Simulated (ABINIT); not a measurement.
# Quasiparticle gap of GeS (Pnma) in ABINIT, part 3 of 3

Aim: the G0W0 gap of GeS (Pnma) on PBE, step by step.

ABINIT 10.8.3; PBE and many-body steps on it, plane waves. Known limits of the many-body steps: not at the basis limit; no spin-orbit coupling; coarse k mesh.

So far. Step 4 (Empty states on the mesh, 1×4×4 mesh, 189 bands): On this mesh the gap is 1.131 eV. Step 5 (Screening, 1×4×4 mesh, 173 bands, screening to 103.4 eV): Local fields lower ε∞ by 13 %. On a Γ-centred mesh this coarse the value itself is usually too large, while a short band sum pulls it down.

### Step 6. Self-energy, 1×4×4 mesh, 173 bands, screening to 103.4 eV

The self-energy is evaluated for the states that the input lists, and the levels follow from it, in one-shot runs by the linearised quasiparticle equation.

This step: G0W0 on PBE, plane waves, norm-conserving pseudopotentials.

run.abi reads:

```
acell 3*1.0 Angstrom
rprim 
  10.481000000000 0.000000000000 0.000000000000
  0.000000000000 3.646000000000 0.000000000000
  0.000000000000 0.000000000000 4.299000000000
ntypat 2
znucl 32 16
natom 8
typat 1 1 1 1 2 2 2 2
xred 
  0.122100000000 0.250000000000 0.127700000000
  0.377900000000 0.750000000000 0.627700000000
  0.622100000000 0.250000000000 0.372300000000
  0.877900000000 0.750000000000 0.872300000000
  0.849500000000 0.250000000000 0.502300000000
  0.650500000000 0.750000000000 0.002300000000
  0.349500000000 0.250000000000 0.997700000000
  0.150500000000 0.750000000000 0.497700000000
pp_dirpath "pseudos"
pseudos "Ge.upf, S.upf"
ecut 56
ngkpt 1 4 4
nshiftk 1
shiftk 0 0 0
kptopt 1
chksymbreak 0
istwfk *1
occopt 1
irdwfk 1
optdriver 4
nband 173
gwcalctyp 0
ecutsigx 56
symsigma 1
nkptgw 1
kptgw 
  0.0000000000 0.0000000000 0.0000000000
bdgw 
  55 58
ecuteps 3.8
irdscr 1
ppmodel 1
indata_prefix "in"
outdata_prefix "out"
tmpdata_prefix "tmp"
gwmem 10
```

The run is started by

```sh
> OMP_NUM_THREADS=1 mpirun -n 8 abinit run.abi > log
```

Numbers of over 12 decimals in the logs are rounded to 6 here.

Log:

```text
.Version 10.8.3 of ABINIT. v10.8.2 released Aug 2026.

 Symmetries : space group Pn m a (# 62); Bravais oP (primitive ortho.)
[... echo of the input left out ...]
== DATASET  1 ==================================================================
-   mpi_nproc: 8, omp_nthreads: 1 (-1 if OMP is not activated)

--- !DatasetInfo
iteration_state: {dtset: 1, }
dimensions: {natom: 8, nkpt: 9, mband: 173, nsppol: 1, nspinor: 1, nspden: 1, mpw: 22228, }
cutoff_energies: {ecut:  56.0, pawecutdg:  -1.0, }
electrons: {nelect:   1.12000000E+02, charge:   0.00000000E+00, occopt:   1.00000000E+00, tsmear:   1.00000000E-02, }

 SIGMA: Calculation of the GW corrections

 Based on a program developped by R.W. Godby, V. Olevano, G. Onida, and L. Reining.
 Incorporated in ABINIT by V. Olevano, G.-M. Rignanese, and M. Torrent.
.Using double precision arithmetic ; gwpc =  8

[... cell and pseudopotentials left out ...]
--------------------------------------------------------------------------------

 ==== K-mesh for the wavefunctions ====
 Number of points in the irreducible wedge :     9
[... list of points left out ...]
 Together with  8 symmetry operations and time-reversal symmetry
 yields    16 points in the full Brillouin Zone.

 ==== Q-mesh for screening function ====
 Number of points in the irreducible wedge :     9
[... list of points left out ...]
 Together with  8 symmetry operations and time-reversal symmetry
 yields    16 points in the full Brillouin Zone.

 vcoul_init : cutoff-mode = AUXILIARY_FUNCTION
 q-points for optical limit:   1
     1)      0.000010    0.000020    0.000030
 setmesh: FFT mesh size selected  =   144x   50x   60
          total number of points  =       432000

 Number of electrons calculated from density =  112.0000; Expected =  112.0000
 average of density, n =  0.101026
 r_s =    1.3320
 omega_plasma =   30.6601 [eV]

 === KS Band Gaps ===
  >>>> For spin  1
   Minimum direct gap =   1.1306 [eV], located at k-point      :   0.0000  0.0000  0.0000
   Fundamental gap    =   1.1306 [eV], Top of valence bands at :   0.0000  0.0000  0.0000
                                       Bottom of conduction at :   0.0000  0.0000  0.0000
 SIGMA fundamental parameters:
 PLASMON POLE MODEL  1
 number of plane-waves for SigmaX                22179
 number of plane-waves for SigmaC and W            393
 number of plane-waves for wavefunctions         22179
 number of bands                                   173
 number of independent spin polarizations            1
 number of spinorial components                      1
 number of k-points in IBZ                           9
 number of q-points in IBZ                           9
 number of symmetry operations                       8
 number of k-points in BZ                           16
 number of q-points in BZ                           16
 number of frequencies for dSigma/dE                 9
 frequency step for dSigma/dE [eV]                0.25
 number of omega for Sigma on real axis              0
 max omega for Sigma on real axis  [eV]           0.00
 zcut for avoiding poles [eV]                     0.10

 EPSILON^-1 parameters (SCR file):
 dimension of the eps^-1 matrix on file            393
 dimension of the eps^-1 matrix used               393
 number of plane-waves for wavefunctions         22179
 number of bands                                   173
 number of q-points in IBZ                           9
 number of frequencies                               2
 number of real frequencies                          1
 number of imag frequencies                          1

 matrix elements of self-energy operator (all in [eV])

 Perturbative Calculation

--- !SelfEnergy_ee
iteration_state: {dtset: 1, }
kpoint     : [   0.000,    0.000,    0.000, ]
spin       : 1
KS_gap     :    1.131
QP_gap     :    1.675
Delta_QP_KS:    0.544
data: !SigmaeeData |
     Band     E0 <VxcDFT>   SigX SigC(E0)      Z dSigC/dE  Sig(E)    E-E0       E
       55   4.583 -12.823 -15.086   2.048   0.775  -0.291 -12.990  -0.166   4.417
       56   5.423 -13.494 -15.302   1.750   0.776  -0.288 -13.540  -0.046   5.377
       57   6.554 -11.378  -7.293  -3.457   0.794  -0.259 -10.879   0.499   7.052
       58   8.008 -11.105  -6.965  -3.552   0.796  -0.257 -10.637   0.468   8.476

== END DATASET(S) ==============================================================
================================================================================

 -outvars: echo values of variables after computation  --------
           etotal      0.0000000000E+00
            nband         173
             nkpt           9
          spgroup          62
 [... the other variables as echoed above ...]

 Calculation completed.
```

Wall time 12 s (8 MPI ranks of Arm Neoverse V2, shared host); peak memory 2.8 GiB.

Numbers from this step:

```yaml
g0w0_gap_on_the_points_computed: 1.675 eV
starting_gap_on_the_mesh: 1.131 eV
k_of_the_valence_top: 0, 0, 0
k_of_the_conduction_bottom: 0, 0, 0
z_at_the_valence_top: 0.776
z_at_the_conduction_bottom: 0.794
least_direct_g0w0_gap_on_the_computed_points: 1.675 eV
```

The gap on the mesh goes from 1.13 eV to 1.67 eV, a correction of +0.54 eV.

Limits: finite bands, cutoff and mesh; no spin-orbit coupling; coarse k mesh. v1 is the top filled band, c1 the lowest empty one. The levels before and after the correction (eV, zero at the valence-band top of each column):

|  | conduction bottom | valence top |
| --- | --- | --- |
| Kohn-Sham | 1.13 | 0.00 |
| G0W0 | 1.68 | 0.00 |

|  | level | energy (eV) |
| --- | --- | --- |
| Kohn-Sham | Γ v2 | -0.840 |
| Kohn-Sham | Γ v1 | 0.000 |
| Kohn-Sham | Γ c1 | 1.131 |
| Kohn-Sham | Γ c2 | 2.585 |
| G0W0 | Γ v2 | -0.960 |
| G0W0 | Γ v1 | 0.000 |
| G0W0 | Γ c1 | 1.675 |
| G0W0 | Γ c2 | 3.099 |

### Step 7. Where the time went

Times are wall times on 8 MPI ranks of Arm Neoverse V2, shared host, good to a factor of about two.

| step | time | share | memory (GiB) |
| --- | --- | --- | --- |
| ground state | 4.7 min | 23 % | 1.6 |
| bands along the symmetry lines | 3.8 min | 19 % | 1.8 |
| empty states on the mesh | 5.3 min | 26 % | 1.6 |
| screening | 6.5 min | 32 % | 4.1 |
| self-energy | 12 s | 1 % | 2.8 |

### Step 8. Outcome

| Item | Value |
| --- | --- |
| PBE gap | 1.13 eV, direct |
| G0W0 gap on the mesh | 1.67 eV |
| GW settings | 1×4×4 mesh, 173 bands, screening to 103.4 eV, Godby-Needs plasmon pole |
| known limits | not at the basis limit; no spin-orbit coupling; coarse k mesh |

**Reading.** G0W0 moves the gap on the mesh from 1.13 eV to 1.67 eV (+0.54 eV), with Z of 0.78 and 0.79 at the edges. Local fields lower the RPA ε∞ on this mesh from 13.67 to 11.83; a Γ-centred mesh this coarse tends to raise both, most where the direct gap is narrow, while a short band sum lowers them. Only 1 of the mesh's irreducible points was corrected, so a valley elsewhere could overtake. Against experiment, by G0W0@PBE: the direct gap of 1.67 eV lies −0.11 eV from the measured 1.78 eV (exciton, 5 K, 2021); the direct gap of 1.67 eV lies −0.10 eV from the measured 1.778 eV (exciton, 0 K, encapsulated, 2023). An exciton line or allowed optical edge lies below the quasiparticle gap by the binding energy; a forbidden edge can push the onset above it. The calculation has static nuclei and no excitons; a measured gap holds zero-point and thermal motion, which mostly lowers it. Bands and cutoff are finite, so the gap is not at the basis limit. The miss can reach some tenths of an eV and take either sign; the mesh is an error of its own. In the G0W0 run levels were corrected at 1 k point alone, so a gap called «on the mesh» is the least over those, and an edge elsewhere would be missed. The 1×4×4 mesh is coarse for this cell, which bears on the long-range parts of exchange and screening. The many-body steps are scalar-relativistic: spin-orbit coupling is not in them.

[Paths, hosts, dates, memory and timing lines, banners, echoed tables and standing remarks are left out of the program output.]

[Logs are printed without paths, hosts, clocks, repeated set-up lines and the standing remarks that a program may print on its own settings, such as how far it seeks lower states.]

[Runs of the session that timed out or met a known fault of the program may be left out.]

[Hosts, paths, dates, database ids (printed as entryN), source tags and the programs' standing remarks are cut or masked in the printed files.]

[G0W0 gaps are taken among the corrected bands and points alone; a level outside them can change the order at an edge.]

[Where the unnamed code stands beside ABINIT at settings called matched, ABINIT's density can come from a denser mesh and the files from another edition; pairs whose starting gaps differed by over 0.03 eV were left out, so agreement reads better than it is.]
